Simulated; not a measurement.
# The energy per atom of AsO2 (Pnma)

A reference phase for chemical potentials: AsO2 (Pnma).

Main program and level: unnamed code; plane-wave PAW DFT, PBEsol; relaxation of a reference phase for chemical potentials; PAW set soft_1.

## (1) Set-up

It takes space group Pnma (No. 62, orthorhombic). The conventional cell has a = 8.615 Å, b = 5.264 Å, c = 7.295 Å, α = 90.00°, β = 90.00°, γ = 90.00°. As has 3 O at 1.81 to 1.83 Å nearest. As has 4 O at 1.64 to 1.73 Å nearest. Nearest to O lie 1 As at 1.64 Å. O has 2 As at 1.73 to 1.83 Å nearest. O has 2 As at 1.72 to 1.81 Å nearest. Farther neighbours and most contacts between anions are not listed.

## (2) Reference phase

Lattice and positions are set free, within the symmetry that the program keeps.

pbesol/input.yaml

```yaml
crystal:
  lattice:
    - [8.6147652, 0.0, 0.0]
    - [0.0, 5.2635072, 0.0]
    - [0.0, 0.0, 7.294836]
  atoms:
    - { symbol: As, position: [0.76592528, 0.25, 0.69931938] }
    - { symbol: As, position: [0.23407472, 0.75, 0.30068062] }
    - { symbol: As, position: [0.73407472, 0.75, 0.19931938] }
    - { symbol: As, position: [0.26592528, 0.25, 0.80068062] }
    - { symbol: As, position: [0.57412326, 0.25, 0.33006653] }
    - { symbol: As, position: [0.42587674, 0.75, 0.66993347] }
    - { symbol: As, position: [0.92587674, 0.75, 0.83006653] }
    - { symbol: As, position: [0.07412326, 0.25, 0.16993347] }
    - { symbol: O, position: [0.40903078, 0.25, 0.44273821] }
    - { symbol: O, position: [0.59096922, 0.75, 0.55726179] }
    - { symbol: O, position: [0.09096922, 0.75, 0.94273821] }
    - { symbol: O, position: [0.90903078, 0.25, 0.05726179] }
    - { symbol: O, position: [0.7479458, 0.25, 0.4492436] }
    - { symbol: O, position: [0.2520542, 0.75, 0.5507564] }
    - { symbol: O, position: [0.7520542, 0.75, 0.9492436] }
    - { symbol: O, position: [0.2479458, 0.25, 0.0507564] }
    - { symbol: O, position: [0.08810908, 0.99573762, 0.31792794] }
    - { symbol: O, position: [0.91189092, 0.49573762, 0.68207206] }
    - { symbol: O, position: [0.41189092, 0.00426238, 0.81792794] }
    - { symbol: O, position: [0.58810908, 0.50426238, 0.18207206] }
    - { symbol: O, position: [0.91189092, 0.00426238, 0.68207206] }
    - { symbol: O, position: [0.08810908, 0.50426238, 0.31792794] }
    - { symbol: O, position: [0.58810908, 0.99573762, 0.18207206] }
    - { symbol: O, position: [0.41189092, 0.49573762, 0.81792794] }
basis:
  ecutwfc: 420
  xc_grid: 2
hamiltonian:
  xc: pbesol
  pseudopotentials: { kind: paw, paw: { folder: soft_1 }, xc_functional: pbe }
kpoints:
  mp_grid: { grid: [3, 5, 4] }
scf:
  occupations: { method: fermi_dirac, width: 0.01 }
  max_iter: 150
output:
  forces: true
  stress: true
relax:
  f_tol: 0.01
  max_steps: 60
  cell: {}
checkpoint:
  write: "../pbesol.run"
  compress: false
  write_wavefunctions: false
  write_every: 100000
```

Run with:

```bash
dft run input.yaml --threads 4 --pin off --max-ram 6594MiB --backend cpu --events-out ev --progress --plain --runs-dir out
```

Numbers of over 12 decimals in the logs are rounded to 6 here.

What it wrote:

```text
[... repeated set-up lines and file paths are left out, and long positions are rounded to six places ...]
Engine: dft, aarch64-unknown-linux-gnu
Pseudopotentials: kind: paw
Pseudopotential: As, paw, valence charge 15, recommended cutoff 420 eV (normal), soft_1/As.paw
Pseudopotential: O, paw, valence charge 6, recommended cutoff 420 eV (normal), soft_1/O.paw
Functional definition: PBEsol
  exchange = pbesol_x
  correlation = pbesol_c
Crystal: 24 atoms, lattice volume = 330.776 Å³
Basis set: ecut = 420 eV, 6429 PW (Γ), exchange–correlation on 120×72×100 points (8 copies of the dense FFT grid, shifted against one another)
Bands: 132, of which v1, the nominal top of the filled ones, is band 108 counted from 1 (107 counted from 0)
Symmetry: 8 space group operations
Space group: Pnma (ITA 62), of the structure as read, at distance tolerance 6.9e-5 Å
k-points: 18 of 60
Non-local potential: As, projectors of the file, l = 0: 2, l = 1: 2, l = 2: 3, l = 3: 1
Non-local potential: O, projectors of the file, l = 0: 2, l = 1: 2, l = 2: 1
PAW form: soft (Blöchl's): semilocal exchange-correlation on the pseudo side does not see the compensation charge
PAW frozen core: As, regenerated for the run's functional, and the local potential with it (the file was generated under x = pbe(κ = 0.804, μ = 0.219515), c = pbe(β = 0.066725))
PAW frozen core: O, regenerated for the run's functional, and the local potential with it (the file was generated under x = pbe(κ = 0.804, μ = 0.219515), c = pbe(β = 0.066725))
PAW one-centre angular grid: As, 590 points (default); XC on 64 Gauss nodes
PAW one-centre angular grid: O, 110 points (default); XC on 64 Gauss nodes
Initial density: superposition of atomic densities (chi_scale 0.1, normalization cell, long waves kept (reshape's long-wave potential 0.15 eV rms))
Initial wavefunctions: pseudopotential atomic-orbital guess
Functional: x = pbesol(κ = 0.804, μ = 0.123457), c = pbesol(β = 0.046)
SCF iter   1: F=—  HF=-47468.410914 eV  |F-HF|=—  |Δ(HF+E_count)|=         —  Δρ=7.65e-2  dr2=1.30e1  ethr=3.10e-3  ⟨swp⟩=5.2  Hψ=8875  notcnv=0  defer=32
preconditioner: auto → Resta (q_TF=auto, 2.541 Å⁻¹)  ε∞=3.9  [insulator: Δε(μ)=4.158 eV  Ē_g=14.054 eV  σ=0.010 eV  W_gap=1.00  n_scr=86 (ndim 8)  ℏωp=23.8 eV  f_vac=0.065  D(μ)=0.00/eV (n_scr^D=0)  ε∞_Penn≈3.9]
SCF iter   2: F=—  HF=-47465.656017 eV  |F-HF|=—  |Δ(HF+E_count)|=    2.75e0  Δρ=3.79e-2  dr2=2.28e0  ethr=3.10e-3  ⟨swp⟩=3.0  Hψ=3926  notcnv=0  defer=335
SCF iter   3: F=—  HF=-47465.231758 eV  |F-HF|=—  |Δ(HF+E_count)|=   4.24e-1  Δρ=1.40e-2  dr2=5.20e-1  ethr=1.06e-3  ⟨swp⟩=2.7  Hψ=2792  notcnv=0  defer=335
SCF iter   4: F=—  HF=-47465.165828 eV  |F-HF|=—  |Δ(HF+E_count)|=   6.59e-2  Δρ=4.28e-3  dr2=4.58e-2  ethr=2.41e-4  ⟨swp⟩=3.0  Hψ=3235  notcnv=0  defer=335
SCF iter   5: F=—  HF=-47465.167490 eV  |F-HF|=—  |Δ(HF+E_count)|=   1.66e-3  Δρ=1.76e-3  dr2=6.33e-3  ethr=2.12e-5  ⟨swp⟩=3.0  Hψ=3896  notcnv=0  defer=349
SCF iter   6: F=—  HF=-47465.172695 eV  |F-HF|=—  |Δ(HF+E_count)|=   5.21e-3  Δρ=5.47e-4  dr2=8.38e-4  ethr=2.93e-6  ⟨swp⟩=2.9  Hψ=3974  notcnv=0  defer=349
SCF iter   7: F=—  HF=-47465.172857 eV  |F-HF|=—  |Δ(HF+E_count)|=   1.62e-4  Δρ=1.76e-4  dr2=1.10e-4  ethr=3.88e-7  ⟨swp⟩=2.0  Hψ=4007  notcnv=0  defer=349
SCF iter   8: F=—  HF=-47465.173058 eV  |F-HF|=—  |Δ(HF+E_count)|=   2.01e-4  Δρ=5.50e-5  dr2=1.05e-5  ethr=5.09e-8  ⟨swp⟩=2.0  Hψ=3235  notcnv=0  defer=349
SCF iter   9: F=—  HF=-47465.172439 eV  |F-HF|=—  |Δ(HF+E_count)|=   6.19e-4  Δρ=4.11e-5  dr2=4.60e-6  ethr=4.86e-9  ⟨swp⟩=2.0  Hψ=3251  notcnv=0  defer=349
SCF iter  10: F=—  HF=-47465.172439 eV  |F-HF|=—  |Δ(HF+E_count)|=   1.45e-8  Δρ=1.40e-5  dr2=6.04e-7  ethr=2.13e-9  ⟨swp⟩=2.0  Hψ=3227  notcnv=0  defer=349
SCF iter  11: F=-47465.172439 eV  HF=-47465.172439 eV  |F-HF|=3.67e-9  |Δ(HF+E_count)|=   4.89e-7  Δρ=4.35e-6  dr2=6.90e-8  ethr=4.63e-11  ⟨swp⟩=4.0  Hψ=7610  notcnv=0
SCF 1 converged in 11 iterations: F = -47465.172439 eV  dr2 = 6.90e-8
  greatest PAW one-centre occupation: 1.000 electrons in one spin orbital (limit 2), on the As atom at site 7 (counted from 0), in its partial waves of l = 2
relax step   1: F+E_penalty+E_count = -47465.17243949 eV  Δ(F+E_penalty+E_count) = +0.000e0 eV  max|allowed force component| = 2.914e-1 eV/Å  Δτ_max = 0.0000 Å  P = +0.854 GPa  Ω = 330.776 Å³  (11 SCF iters, dr2 threshold 1.00e-7 eV, accepted)
[... the SCF cycles and remarks between the steps are left out from here to the last step ...]
relax step   2: F+E_penalty+E_count = -47465.18012070 eV  Δ(F+E_penalty+E_count) = -7.681e-3 eV  max|allowed force component| = 1.507e-1 eV/Å  Δτ_max = 0.0388 Å  P = +0.528 GPa  Ω = 332.618 Å³  energy of the carried Pulay correction = -4.826e-3 eV  (7 SCF iters, dr2 threshold 2.40e-6 eV, accepted)
relax step   3: F+E_penalty+E_count = -47465.18665067 eV  Δ(F+E_penalty+E_count) = -6.530e-3 eV  max|allowed force component| = 8.788e-2 eV/Å  Δτ_max = 0.0156 Å  P = +0.211 GPa  Ω = 332.930 Å³  energy of the carried Pulay correction = -5.642e-3 eV  (6 SCF iters, dr2 threshold 1.42e-6 eV, accepted)
relax step   4: F+E_penalty+E_count = -47465.19022572 eV  Δ(F+E_penalty+E_count) = -3.575e-3 eV  max|allowed force component| = 3.746e-2 eV/Å  Δτ_max = 0.0100 Å  P = +0.035 GPa  Ω = 332.423 Å³  energy of the carried Pulay correction = -4.315e-3 eV  (6 SCF iters, dr2 threshold 4.83e-7 eV, accepted)
relax step   5: F+E_penalty+E_count = -47465.19221381 eV  Δ(F+E_penalty+E_count) = -1.988e-3 eV  max|allowed force component| = 4.083e-2 eV/Å  Δτ_max = 0.0097 Å  P = +0.009 GPa  Ω = 332.073 Å³  energy of the carried Pulay correction = -3.401e-3 eV  (7 SCF iters, dr2 threshold 8.77e-8 eV, accepted)
relax step   6: F+E_penalty+E_count = -47465.19526516 eV  Δ(F+E_penalty+E_count) = -3.051e-3 eV  max|allowed force component| = 7.295e-3 eV/Å  Δτ_max = 0.0177 Å  P = -0.011 GPa  Ω = 331.317 Å³  energy of the carried Pulay correction = -1.419e-3 eV  (7 SCF iters, dr2 threshold 1.04e-7 eV, accepted)
Initial wavefunctions: pseudopotential atomic-orbital guess (no wavefunctions were taken with the density)
iter 1 solved again at ethr=1.52e-7 eV; its pass at ethr=3.10e-3 eV (dr2=3.28e-4 eV) is discarded
SCF iter   1: F=—  HF=-47465.197544 eV  |F-HF|=—  |Δ(HF+E_count)|=         —  Δρ=4.30e-5  dr2=5.04e-7  ethr=1.52e-7  ⟨swp⟩=3.6  Hψ=15234  notcnv=0
SCF iter   2: F=—  HF=-47465.196986 eV  |F-HF|=—  |Δ(HF+E_count)|=   5.58e-4  Δρ=2.20e-5  dr2=1.47e-7  ethr=2.33e-10  ⟨swp⟩=2.0  Hψ=4156  notcnv=0
SCF iter   3: F=—  HF=-47465.196997 eV  |F-HF|=—  |Δ(HF+E_count)|=   1.06e-5  Δρ=4.38e-6  dr2=4.25e-8  ethr=6.80e-11  ⟨swp⟩=2.0  Hψ=3498  notcnv=0
SCF iter   4: F=—  HF=-47465.196997 eV  |F-HF|=—  |Δ(HF+E_count)|=   5.02e-8  Δρ=8.09e-7  dr2=2.24e-9  ethr=1.97e-11  ⟨swp⟩=2.0  Hψ=3315  notcnv=0
SCF iter   5: F=—  HF=-47465.196997 eV  |F-HF|=—  |Δ(HF+E_count)|=   4.25e-9  Δρ=4.54e-7  dr2=8.36e-10  ethr=1.04e-12  ⟨swp⟩=2.0  Hψ=3382  notcnv=0
SCF iter   6: F=-47465.196997 eV  HF=-47465.196997 eV  |F-HF|=7.28e-12  |Δ(HF+E_count)|=   1.01e-9  Δρ=2.22e-7  dr2=1.19e-10  ethr=1.00e-12  ⟨swp⟩=3.0  Hψ=8208  notcnv=0
SCF 7 converged in 6 iterations: F = -47465.196997 eV  dr2 = 1.19e-10
relax step   7: F+E_penalty+E_count = -47465.19699664 eV  Δ(F+E_penalty+E_count) = -1.731e-3 eV  max|allowed force component| = 7.409e-3 eV/Å  Δτ_max = 0.0000 Å  P = -0.006 GPa  Ω = 331.317 Å³  stress off target by 3.03e-2 GPa  SCF on the basis re-selected at this cell (its energy is not comparable with the rows above)  (6 SCF iters)
basis re-selected at this cell: Δ(F+E_penalty+E_count) = -1.731e-3 eV, ΔP = +0.005 GPa vs the last step (what re-selecting the basis moved, of the pressure what is left beyond the Pulay correction that the steps carried, after the strain that the cell walked [...]
SCF converged after 6 iterations
Free energy (F): -47465.196997 eV
Harris-Foulkes:  -47465.196997 eV  (|F-HF|=7.28e-12)
Internal energy: -47465.196997 eV  (E = F + TS)
E sigma→0 (E₀):  -47465.196997 eV
Fermi energy:    6.425548 eV
--- Per-component energies (eV) ---
  E_band       = -2782.514208
  E_kinetic    = 3456.905058
  E_local      = -25425.839908  (includes V_loc(G=0)·N_el)
  E_nonlocal   = -2264.534304
  E_hartree    = 12551.954779
  E_xc         = -1676.907533
  E_vxc        = -2023.160452  (∫ρ·V_xc dr)
  E_paw        = -18299.618603  (= ΣΔE_a)
  E_vpaw       = -1629.806397  (= ΣTr[D̂ρ^β])
  E_aug_tail   = 0.012067  (compensation charges beyond the density's cutoff)
  E_ewald      = -15815.464601
  E_core_change = 8.296048  (= ΣΔE_core)
  E_smearing   = -0.000000  (= −TS)
  E_closure    = -0.000000  (closes the sum)
  Σ components = -47465.196997   (vs F -47465.196997, Δ=0.00e0)
--- Forces (eV/Å), atoms counted from 1 ---
  atom   1  As    -0.00027368    -0.00000000     0.00417363
  atom   2  As     0.00027368     0.00000000    -0.00417363
  atom   3  As     0.00027368    -0.00000000     0.00417363
  atom   4  As    -0.00027368     0.00000000    -0.00417363
  atom   5  As    -0.00197711     0.00000000    -0.00297000
  atom   6  As     0.00197711    -0.00000000     0.00297000
  atom   7  As     0.00197711     0.00000000    -0.00297000
  atom   8  As    -0.00197711    -0.00000000     0.00297000
  atom   9  O      0.00276385     0.00000000    -0.00029208
  atom  10  O     -0.00276385     0.00000000     0.00029208
  atom  11  O     -0.00276385     0.00000000    -0.00029208
  atom  12  O      0.00276385     0.00000000     0.00029208
  atom  13  O     -0.00167602     0.00000000    -0.00036522
  atom  14  O      0.00167602     0.00000000     0.00036522
  atom  15  O      0.00167602    -0.00000000    -0.00036522
  atom  16  O     -0.00167602     0.00000000     0.00036522
  atom  17  O      0.00406054     0.00740910    -0.00037276
  atom  18  O     -0.00406054     0.00740910     0.00037276
  atom  19  O     -0.00406054    -0.00740910    -0.00037276
  atom  20  O      0.00406054    -0.00740910     0.00037276
  atom  21  O     -0.00406054    -0.00740910     0.00037276
  atom  22  O      0.00406054    -0.00740910    -0.00037276
  atom  23  O      0.00406054     0.00740910     0.00037276
  atom  24  O     -0.00406054     0.00740910    -0.00037276
  max |Σ_I F_I| component: 1.73e-18 eV/Å
--- Stress (GPa, compression-positive) ---
       -0.012422       0.000000       0.000000
        0.000000       0.024906       0.000000
        0.000000       0.000000      -0.030346
  P = ⅓ Tr σ = -0.0060 GPa (-0.060 kbar)
--- Relaxed structure (6 steps of the walk, 6 accepted, 1 SCFs on fresh bases) ---
  F+E_penalty+E_count = -47465.19699664 eV   max|allowed force component| = 7.409e-3 eV/Å   (the final SCF, on the basis selected at the relaxed cell)
  cell:  # Å, volume = 331.3166 Å³
    - [8.655788, 0, 0]
    - [0, 5.261530, -9.099796005323704e-19]
    - [0, -1.2611651693435842e-18, 7.274857]
  atoms:
    - { symbol: As, position: [0.767449, 0.250000, 0.705484] }
    - { symbol: As, position: [0.232551, 0.75, 0.294516] }
    - { symbol: As, position: [0.732551, 0.75, 0.205484] }
    - { symbol: As, position: [0.267449, 0.250000, 0.794516] }
    - { symbol: As, position: [0.573783, 0.250000, 0.334589] }
    - { symbol: As, position: [0.426217, 0.75, 0.665411] }
    - { symbol: As, position: [0.926217, 0.75, 0.834589] }
    - { symbol: As, position: [0.073783, 0.250000, 0.165411] }
    - { symbol: O, position: [0.408493, 0.250000, 0.445164] }
    - { symbol: O, position: [0.591507, 0.75, 0.554836] }
    - { symbol: O, position: [0.091507, 0.75, 0.945164] }
    - { symbol: O, position: [0.908493, 0.250000, 0.054836] }
    - { symbol: O, position: [0.747807, 0.250000, 0.452774] }
    - { symbol: O, position: [0.252193, 0.75, 0.547226] }
    - { symbol: O, position: [0.752193, 0.75, 0.952774] }
    - { symbol: O, position: [0.247807, 0.250000, 0.047226] }
    - { symbol: O, position: [0.086647, 0.996300, 0.315993] }
    - { symbol: O, position: [0.913353, 0.496300, 0.684007] }
    - { symbol: O, position: [0.413353, 0.003700, 0.815993] }
    - { symbol: O, position: [0.586647, 0.503700, 0.184007] }
    - { symbol: O, position: [0.913353, 0.003700, 0.684007] }
    - { symbol: O, position: [0.086647, 0.503700, 0.315993] }
    - { symbol: O, position: [0.586647, 0.996300, 0.184007] }
    - { symbol: O, position: [0.413353, 0.496300, 0.815993] }
```

Elapsed: 79 s, on 4 threads of Arm Neoverse V2, shared host; peak memory 1.4 GiB.

The steps of the relaxation:

```
step  energy less that of the first step (eV)  largest force component (eV/Å)  pressure (GPa)  volume (Å³)
   1                                   0.0000                          0.2914            0.85       330.78
   2                                  -0.0077                          0.1507            0.53       332.62
   3                                  -0.0142                          0.0879            0.21       332.93
   4                                  -0.0178                          0.0375            0.04       332.42
   5                                  -0.0198                          0.0408            0.01       332.07
   6                                  -0.0228                          0.0073           -0.01       331.32
  7*                                  -0.0246                          0.0074           -0.01       331.32
```

Relaxation steps marked * repeat the geometry before them on a plane-wave basis chosen anew for their cell, so energy and pressure can jump there.

The run keeps the 8 symmetry operations that it works with, so distortions that break them were not tested.

```
conventional cell, symmetrised  before  after  change
                         a (Å)   8.615  8.656  +0.5 %
                         b (Å)   5.264  5.262  -0.0 %
                         c (Å)   7.295  7.275  -0.3 %
              volume (Å³/atom)   13.78  13.80  +0.2 %
```

The atoms that moved most (Å, as changes of fractional coordinates times the final cell):

```
atom      dx     dy      dz  length
 As4   0.013  0.000  -0.045   0.047
 As2  -0.013  0.000  -0.045   0.047
 As3  -0.013  0.000   0.045   0.047
 As1   0.013  0.000   0.045   0.047
 As6   0.003  0.000  -0.033   0.033
 As5  -0.003  0.000   0.033   0.033
 As7   0.003  0.000   0.033   0.033
 As8  -0.003  0.000  -0.033   0.033
```

Final coordinates:

```xyz
24
Lattice="8.6558 0.0000 0.0000 0.0000 5.2615 0.0000 0.0000 0.0000 7.2749" Properties=species:S:1:pos:R:3 pbc="T T T"
As    6.6429    1.3154    5.1323
As    2.0129    3.9461    2.1426
As    6.3408    3.9461    1.4949
As    2.3150    1.3154    5.7800
As    4.9665    1.3154    2.4341
As    3.6892    3.9461    4.8408
As    8.0171    3.9461    6.0715
As    0.6386    1.3154    1.2033
O     3.5358    1.3154    3.2385
O     5.1200    3.9461    4.0364
O     0.7921    3.9461    6.8759
O     7.8637    1.3154    0.3989
O     6.4729    1.3154    3.2939
O     2.1829    3.9461    3.9810
O     6.5108    3.9461    6.9313
O     2.1450    1.3154    0.3436
O     0.7500    5.2421    2.2988
O     7.9058    2.6113    4.9761
O     3.5779    0.0195    5.9362
O     5.0779    2.6502    1.3386
O     7.9058    0.0195    4.9761
O     0.7500    2.6502    2.2988
O     5.0779    5.2421    1.3386
O     3.5779    2.6113    5.9362
```

This step gave:

```
energy per atom on the program's zero : -1977.7165 eV
```

The relaxation ends with a largest force component of 0.0074 eV/Å and a pressure of -0.01 GPa.

## (3) Outcome

```
formation energy from As (grey arsenic (A7)) and O (O2 molecule) : -1.179 eV/atom
volume per atom, start and end                                   : 13.78 and 13.80 Å³
cell vectors at the end, lengths                                 : 8.656, 5.262, 7.275 Å
```

What this shows: The cell grew by 0.2 % in volume. First to last step the energy falls by 0.025 eV, across changes of basis; the largest move, 0.047 Å, is that of As4 and 3 other atoms alike. The energy per atom is on the program's own zero and has a meaning only in differences between runs alike.

[Logs are printed without paths, hosts, clocks, repeated set-up lines and the standing remarks that a program may print on its own settings, such as how far it seeks lower states.]

[Elemental Th, Pa, Ac and Ra were run at their measured lattice, without relaxation.]

[Hosts, paths, dates, database ids (printed as entryN), source tags and the programs' standing remarks are cut or masked in the printed files.]
